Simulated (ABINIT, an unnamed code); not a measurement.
# Quasiparticle gap of SnS2 (Berndtite-2T) in ABINIT

Aim: the G0W0 gap of SnS2 (Berndtite-2T) on PBE, step by step.

Program: ABINIT 10.8.3. Level of theory: PBE and many-body steps on it, plane waves. Results are calculated unless marked as measured.

Report form: the programs' logs are mostly left out.

The database entry behind the starting cell differs from later determinations by our own check (c about 0.5 % short), so it need not match the best structure at ambient conditions.

## Step 1: The structure

Symmetry: P-3m1, No. 164, trigonal system. The conventional cell has a = 3.639 Å, b = 3.639 Å, c = 5.868 Å, α = 90.00°, β = 90.00°, γ = 120.00°. Sn has 6 S at 2.56 Å nearest. S has 3 Sn at 2.56 Å nearest. Farther neighbours and most contacts between anions are not listed.

The cell and positions come from the Crystallography Open Database and are kept as given unless a step says otherwise.

## Step 2: Ground state

This step: ABINIT 10.8.3; DFT, PBE, plane waves, norm-conserving pseudopotentials.

The ground-state density comes first.

Input file run.abi:

```
acell 3*1.0 Angstrom
rprim 
  3.639000000016 -0.000000000004 0.000000000000
  -1.819500000005 3.151466444388 0.000000000000
  0.000000000000 0.000000000000 5.868000000000
ntypat 2
znucl 50 16
natom 3
typat 1 2 2
xred 
  0.000000000000 0.000000000000 0.000000000000
  0.333333333333 0.666666666667 0.250000000000
  0.666666666667 0.333333333333 0.750000000000
pp_dirpath "pseudos"
pseudos "Sn.upf, S.upf"
ecut 38
ngkpt 6 6 4
nshiftk 1
shiftk 0 0 0
kptopt 1
chksymbreak 0
nband 22
occopt 1
tolvrs 1e-10
nstep 60
prtwf 0
optforces 0
optstress 0
indata_prefix "in"
outdata_prefix "out"
tmpdata_prefix "tmp"
```

Launch:

```bash
> OMP_NUM_THREADS=1 mpirun -n 8 abinit run.abi > log
```

It took 28 s on 8 MPI ranks of Arm Neoverse N1, shared host; peak memory 0.66 GiB; 3.7 min of CPU time.

Numbers from this step:

```yaml
total_energy: -6628.9266 eV
gap: 1.461 eV
k_of_the_valence_top: 0, 0, 0
k_of_the_conduction_bottom: 0.5, 0, 0.25
least_direct_gap: 1.946 eV
```

The gap is indirect, with the least direct gap 0.49 eV higher.

## Step 3: Bands along the symmetry lines

Levels along a band path, at the cheap level, show where the edges lie and whether the meshes to come will hold them.

Input file run.abi:

```
acell 3*1.0 Angstrom
rprim 
  3.639000000016 -0.000000000004 0.000000000000
  -1.819500000005 3.151466444388 0.000000000000
  0.000000000000 0.000000000000 5.868000000000
ntypat 2
znucl 50 16
natom 3
typat 1 2 2
xred 
  0.000000000000 0.000000000000 0.000000000000
  0.333333333333 0.666666666667 0.250000000000
  0.666666666667 0.333333333333 0.750000000000
pp_dirpath "pseudos"
pseudos "Sn.upf, S.upf"
ecut 38
iscf -2
irdden 1
kptopt 0
nkpt 75
kpt 
  0.00000000 0.00000000 0.00000000
  0.06250000 0.00000000 0.00000000
  0.12500000 0.00000000 0.00000000
  0.18750000 0.00000000 0.00000000
  0.25000000 0.00000000 0.00000000
  0.31250000 0.00000000 0.00000000
  0.37500000 0.00000000 0.00000000
  0.43750000 0.00000000 0.00000000
  0.50000000 0.00000000 0.00000000
  0.47916667 0.04166667 0.00000000
  0.45833333 0.08333333 0.00000000
  0.43750000 0.12500000 0.00000000
  0.41666666 0.16666666 0.00000000
  0.39583333 0.20833333 0.00000000
  0.37500000 0.25000000 0.00000000
  0.35416666 0.29166666 0.00000000
  0.33333333 0.33333333 0.00000000
  0.29166666 0.29166666 0.00000000
  0.25000000 0.25000000 0.00000000
  0.20833333 0.20833333 0.00000000
  0.16666666 0.16666666 0.00000000
  0.12500000 0.12500000 0.00000000
  0.08333333 0.08333333 0.00000000
  0.04166667 0.04166667 0.00000000
  0.00000000 0.00000000 0.00000000
  0.00000000 0.00000000 0.06250000
  0.00000000 0.00000000 0.12500000
  0.00000000 0.00000000 0.18750000
  0.00000000 0.00000000 0.25000000
  0.00000000 0.00000000 0.31250000
  0.00000000 0.00000000 0.37500000
  0.00000000 0.00000000 0.43750000
  0.00000000 0.00000000 0.50000000
  0.06250000 0.00000000 0.50000000
  0.12500000 0.00000000 0.50000000
  0.18750000 0.00000000 0.50000000
  0.25000000 0.00000000 0.50000000
  0.31250000 0.00000000 0.50000000
  0.37500000 0.00000000 0.50000000
  0.43750000 0.00000000 0.50000000
  0.50000000 0.00000000 0.50000000
  0.47916667 0.04166667 0.50000000
  0.45833333 0.08333333 0.50000000
  0.43750000 0.12500000 0.50000000
  0.41666666 0.16666666 0.50000000
  0.39583333 0.20833333 0.50000000
  0.37500000 0.25000000 0.50000000
  0.35416666 0.29166666 0.50000000
  0.33333333 0.33333333 0.50000000
  0.29166666 0.29166666 0.50000000
  0.25000000 0.25000000 0.50000000
  0.20833333 0.20833333 0.50000000
  0.16666666 0.16666666 0.50000000
  0.12500000 0.12500000 0.50000000
  0.08333333 0.08333333 0.50000000
  0.04166667 0.04166667 0.50000000
  0.00000000 0.00000000 0.50000000
  0.50000000 0.00000000 0.50000000
  0.50000000 0.00000000 0.43750000
  0.50000000 0.00000000 0.37500000
  0.50000000 0.00000000 0.31250000
  0.50000000 0.00000000 0.25000000
  0.50000000 0.00000000 0.18750000
  0.50000000 0.00000000 0.12500000
  0.50000000 0.00000000 0.06250000
  0.50000000 0.00000000 0.00000000
  0.33333333 0.33333333 0.50000000
  0.33333333 0.33333333 0.43750000
  0.33333333 0.33333333 0.37500000
  0.33333333 0.33333333 0.31250000
  0.33333333 0.33333333 0.25000000
  0.33333333 0.33333333 0.18750000
  0.33333333 0.33333333 0.12500000
  0.33333333 0.33333333 0.06250000
  0.33333333 0.33333333 0.00000000
istwfk *1
nband 24
nbdbuf 2
tolwfr 1e-08
nstep 40
prtwf 0
prtvol 0
indata_prefix "in"
outdata_prefix "out"
tmpdata_prefix "tmp"
```

Run time: 40 s. Hardware: 8 MPI ranks; peak memory 0.65 GiB; 5.4 min of CPU time.

Numbers from this step:

* gap: 1.418 eV
* k of the valence top: 0.0417, 0.0417, 0
* k of the conduction bottom: 0.5, 0, 0.3125
* least direct gap: 1.946 eV

The gap is 1.418 eV, −0.043 eV from the run before at this level.

The electronic bands at the labelled points (eV, zero at the top of the highest filled band):

```
    point  band 14  band 15  band 16  band 17  band 18  band 19  band 20  band 21
        Γ    -0.67    -0.39    -0.39    -0.01     1.96     3.65     5.43     5.43
  halfway    -2.21    -1.90    -0.20    -0.17     2.61     4.70     6.16     6.31
        M    -2.78    -2.59    -1.06    -0.32     1.71     4.47     5.91     6.11
  halfway    -3.22    -2.74    -1.21    -1.11     2.10     5.81     6.07     6.77
        K    -3.61    -3.26    -1.44    -1.44     2.03     6.98     6.98     7.74
  halfway    -3.33    -1.31    -1.19    -0.17     2.78     5.72     5.78     6.45
        Γ    -0.67    -0.39    -0.39    -0.01     1.96     3.65     5.43     5.43
  halfway    -0.72    -0.72    -0.32    -0.32     2.65     3.69     5.29     5.29
        A    -0.75    -0.75    -0.25    -0.25     3.12     3.73     5.16     5.16
  halfway    -1.75    -1.64    -1.34    -0.42     2.35     5.14     6.28     6.41
        L    -2.43    -1.84    -0.76    -0.67     1.49     4.69     5.53     6.35
  halfway    -3.48    -2.62    -0.59    -0.41     2.37     5.20     5.92     6.28
        H    -4.13    -3.64    -0.37    -0.37     3.07     5.36     5.36     7.09
  halfway    -2.65    -1.77    -0.88    -0.78     2.77     5.35     6.35     6.43
        A    -0.75    -0.75    -0.25    -0.25     3.12     3.73     5.16     5.16
jump to L    -2.43    -1.84    -0.76    -0.67     1.49     4.69     5.53     6.35
  halfway    -2.52    -2.39    -0.74    -0.49     1.45     4.56     6.23     6.50
        M    -2.78    -2.59    -1.06    -0.32     1.71     4.47     5.91     6.11
jump to H    -4.13    -3.64    -0.37    -0.37     3.07     5.36     5.36     7.09
  halfway    -3.90    -3.45    -0.89    -0.89     2.52     6.10     6.10     7.43
        K    -3.61    -3.26    -1.44    -1.44     2.03     6.98     6.98     7.74
```

## Step 4: Empty states on the mesh, 3×3×4 mesh, 457 bands

The sums over transitions need many empty states on a uniform mesh; this step solves for them.

Input file run.abi:

```
acell 3*1.0 Angstrom
rprim 
  3.639000000016 -0.000000000004 0.000000000000
  -1.819500000005 3.151466444388 0.000000000000
  0.000000000000 0.000000000000 5.868000000000
ntypat 2
znucl 50 16
natom 3
typat 1 2 2
xred 
  0.000000000000 0.000000000000 0.000000000000
  0.333333333333 0.666666666667 0.250000000000
  0.666666666667 0.333333333333 0.750000000000
pp_dirpath "pseudos"
pseudos "Sn.upf, S.upf"
ecut 38
ngkpt 3 3 4
nshiftk 1
shiftk 0 0 0
kptopt 1
chksymbreak 0
irdden 1
istwfk *1
nband 457
prtvol 0
optdriver 6
gwr_task "HDIAGO"
paral_kgb 0
occopt 1
indata_prefix "in"
outdata_prefix "out"
tmpdata_prefix "tmp"
```

The job ended after 6.8 min (8 MPI ranks; peak memory 12 GiB; 54 min of CPU time).

This step gave:

```yaml
gap: 1.733 eV
k_of_the_valence_top: 0, 0, 0
k_of_the_conduction_bottom: -0.3333, 0, 0.25
least_direct_gap: 1.967 eV
k_points_computed: 10
lowest_point_of_the_top_converged_band_above_the_valence_top: 188.3102 eV
```

On this mesh the gap is 1.733 eV. The earlier step found 1.461 eV, so this mesh misses an edge.

## Step 5: Screening, 3×3×4 mesh, 449 bands, screening to 272.1 eV

The RPA dielectric matrix is built and inverted for each q.

This step: RPA screening on PBE, plane waves, norm-conserving pseudopotentials.

Edit run.abi of step 4 so:

```diff
@@ -21,10 +21,11 @@
 chksymbreak 0
-irdden 1
 istwfk *1
-nband 457
-prtvol 0
-optdriver 6
-gwr_task "HDIAGO"
-paral_kgb 0
 occopt 1
+irdwfk 1
+optdriver 3
+nband 449
+ecuteps 10
+inclvkb 2
+awtr 1
+symchi 1
 indata_prefix "in"
```

Wall time 18 min (8 MPI ranks); peak memory 4 GiB.

Numbers from this step:

```yaml
eps_infinity_with_local_fields_on_this_mesh_along_the_program_s_q_direction: 10.85
the_same_without_local_fields: 12.63
plasma_frequency: 26.39 eV
plane_waves_in_the_screening_matrix: 687
```

Local fields lower ε∞ by 14 %. On a Γ-centred mesh this coarse the value itself is usually too large, while a short band sum pulls it down.

## Step 6: Self-energy, 3×3×4 mesh, 449 bands, screening to 272.1 eV

The self-energy is evaluated for the states that the input lists, and the levels follow from it, in one-shot runs by the linearised quasiparticle equation.

This step: G0W0 on PBE, plane waves, norm-conserving pseudopotentials.

Edit run.abi of step 5 so:

```diff
@@ -24,8 +24,17 @@
 irdwfk 1
-optdriver 3
+optdriver 4
 nband 449
+gwcalctyp 0
+ecutsigx 38
+symsigma 1
+nkptgw 2
+kptgw 
+  0.0000000000 0.0000000000 0.0000000000
+  -0.3333333333 0.0000000000 0.2500000000
+bdgw 
+  15 19
+  16 19
 ecuteps 10
-inclvkb 2
-awtr 1
-symchi 1
+irdscr 1
+ppmodel 1
 indata_prefix "in"
```

It took 7.5 min on 8 MPI ranks; peak memory 5.4 GiB.

This step gave:

| Property | Result |
| --- | --- |
| G0W0 gap on the points computed | 2.773 eV |
| starting gap on the mesh | 1.733 eV |
| k of the valence top | 0, 0, 0 |
| k of the conduction bottom | -0.3333, 0, 0.25 |
| Z at the valence top | 0.779 |
| Z at the conduction bottom | 0.802 |
| least direct G0W0 gap on the computed points | 2.996 eV |

The gap on the mesh goes from 1.73 eV to 2.77 eV, a correction of +1.04 eV. The start differs from the 1.46 eV found before because the two sample other k points.

Limits: finite bands, cutoff and mesh; no spin-orbit coupling; coarse k mesh. v1 is the top filled band, c1 the lowest empty one. Levels before and after the correction, in eV, zero at the valence-band top of each column:

```csv
,conduction bottom,valence top
Kohn-Sham,1.73,0.00
G0W0,2.77,0.00
```

|  | level | energy (eV) |
| --- | --- | --- |
| Kohn-Sham | Γ v3-v2 | -0.386 |
| Kohn-Sham | Γ v1 | 0.000 |
| Kohn-Sham | Γ c1 | 1.967 |
| Kohn-Sham | Γ c2 | 3.654 |
| Kohn-Sham | (-0.333 0 0.25) v2 | -0.834 |
| Kohn-Sham | (-0.333 0 0.25) v1 | -0.418 |
| Kohn-Sham | (-0.333 0 0.25) c1 | 1.733 |
| Kohn-Sham | (-0.333 0 0.25) c2 | 4.907 |
| G0W0 | Γ v3-v2 | -0.369 |
| G0W0 | Γ v1 | 0.000 |
| G0W0 | Γ c1 | 2.996 |
| G0W0 | Γ c2 | 4.706 |
| G0W0 | (-0.333 0 0.25) v2 | -0.871 |
| G0W0 | (-0.333 0 0.25) v1 | -0.415 |
| G0W0 | (-0.333 0 0.25) c1 | 2.773 |
| G0W0 | (-0.333 0 0.25) c2 | 5.955 |

## Step 7: Where the time went

Times are wall times on 8 MPI ranks of Arm Neoverse N1, shared host. The host was busy with other work, so they are no guide to cost.

```
                          step     time  share  memory (GiB)
                  ground state     28 s    1 %          0.66
bands along the symmetry lines     40 s    2 %          0.65
      empty states on the mesh  6.8 min   20 %            12
                     screening   18 min   54 %           4.0
                   self-energy  7.5 min   23 %           5.4
```

## Step 8: What came out

| Item | Value |
| --- | --- |
| PBE gap | 1.42 eV, indirect |
| G0W0 gap on the mesh | 2.77 eV |
| G0W0 gap over the zone (rigid shift) | 2.46 eV |
| GW settings | 3×3×4 mesh, 449 bands, screening to 272.1 eV, Godby-Needs plasmon pole |
| known limits | not at the basis limit; no spin-orbit coupling; coarse k mesh |

G0W0 moves the gap on the mesh from 1.73 eV to 2.77 eV (+1.04 eV), with Z of 0.78 and 0.80 at the edges. The mesh misses the band edges by 0.31 eV in all; a rigid shift gives 2.46 eV for the zone. Local fields lower the RPA ε∞ on this mesh from 12.63 to 10.85; a Γ-centred mesh this coarse tends to raise both, most where the direct gap is narrow, while a short band sum lowers them. Only 2 of the mesh's irreducible points were corrected, so a valley elsewhere could overtake. The dearest step here is «screening». Bands and cutoff are finite, so the gap is not at the basis limit. The miss can reach some tenths of an eV and take either sign; the mesh is an error of its own. In the G0W0 run levels were corrected at 2 k points alone, so a gap called «on the mesh» is the least over those, and an edge elsewhere would be missed. A denser mesh or path gives a starting gap of 1.42 eV: the GW mesh misses a band edge, so its gaps are not the fundamental one. The 3×3×4 mesh is coarse for this cell, which bears on the long-range parts of exchange and screening. The many-body steps are scalar-relativistic: spin-orbit coupling is not in them.

[Paths, hosts, dates, memory and timing lines, banners, echoed tables and standing remarks are left out of the program output.]

[Logs are printed without paths, hosts, clocks, repeated set-up lines and the standing remarks that a program may print on its own settings, such as how far it seeks lower states.]

[Runs of the session that timed out or met a known fault of the program may be left out.]

[Hosts, paths, dates, database ids (printed as entryN), source tags and the programs' standing remarks are cut or masked in the printed files.]

[G0W0 gaps are taken among the corrected bands and points alone; a level outside them can change the order at an edge.]

[Where the unnamed code stands beside ABINIT at settings called matched, ABINIT's density can come from a denser mesh and the files from another edition; pairs whose starting gaps differed by over 0.03 eV were left out, so agreement reads better than it is.]
